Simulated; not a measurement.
Records of electronic-structure calculations.

Tc of Li (Im-3m) from its phonons. Symmetry: Im-3m, No. 229, cubic system. Conventional cell: a = 3.434 Å, b = 3.434 Å, c = 3.434 Å, α = 90.00°, β = 90.00°, γ = 90.00°. Nearest to Li lie 8 Li at 2.97 Å. The calculation used DFT PBE, scalar-relativistic, plane waves, PAW, with cutoff 420 eV, 16×16×16 k-mesh, Methfessel-Paxton occupations, smearing width 0.2 eV, 24×24×24 scattering mesh, 4×4×4 q-mesh in one of its runs. The meshes are q 4×4×4, k 16×16×16, scattering 24×24×24 and the coupling constant λ is 0.474. The log mean phonon energy ħω_log is 14.0 meV, the Allen–Dynes Tc at μ* = 0.1 is 1.61 K and the Allen–Dynes Tc at μ* = 0.13 is 0.915 K. The anisotropic Eliashberg Tc at μ* = 0.1 is 1.72 K. The anisotropic Eliashberg Tc at μ* = 0.13 is 1.07 K. It took 7 runs, 2 min in all on 4 threads of Intel Xeon 6975P-C (Granite Rapids), shared host (the runs of this entry). In the last run (PBE, q 4×4×4, k 16×16×16, scattering 24×24×24), with λ = 0.47 and ħω_log = 14.0 meV, Tc at μ* = 0.13 is 0.90 K by McMillan's formula, 0.92 K by Allen and Dynes's and 1.1 K by the anisotropic Eliashberg equations. Measured: transition temperature: 0.0004 K (below 0.4 mK, ambient pressure; low-temperature measurement; “Superconductivity in lithium below 0.4 millikelvin at ambient pressure”, 2007, Nature, 10 May 2007). At μ* = 0.13 the calculation gives 1.1 K, far above it. These runs do not show the cause; candidates are the relaxed cell, a larger μ*, another crystal phase in the cold and the meshes. In doubt: the program doubts the meshes or the phonons of the coupling sums (in some of the runs), which bears on λ, Tc and transport values. The program's warnings: vibrations at or below zero. Rows over the melting point describe no crystal. By the run's own test λ is not converged in the fine mesh: it moves by 13 % between the two finest, and by up to 18 % in the other runs. The run's transport test calls it not converged in the mesh; ρ(300 K) moves by 3 % in the component that moves most. μ* is a typed number, phonons are harmonic, and spin fluctuations are left out; at μ* = 0.13 McMillan's formula turns 1 % in λ into about 5.5 % in Tc.

```xyz
1
Lattice="-1.7171 1.7171 1.7171 1.7171 -1.7171 1.7171 1.7171 1.7171 -1.7171" Properties=species:S:1:pos:R:3 pbc="T T T"
Li    0.0000    0.0000    0.0000
```

[Logs are printed without paths, hosts, clocks, repeated set-up lines and the standing remarks that a program may print on its own settings, such as how far it seeks lower states.]

[Hosts, paths, dates, database ids (printed as entryN), source tags and the programs' standing remarks are cut or masked in the printed files.]
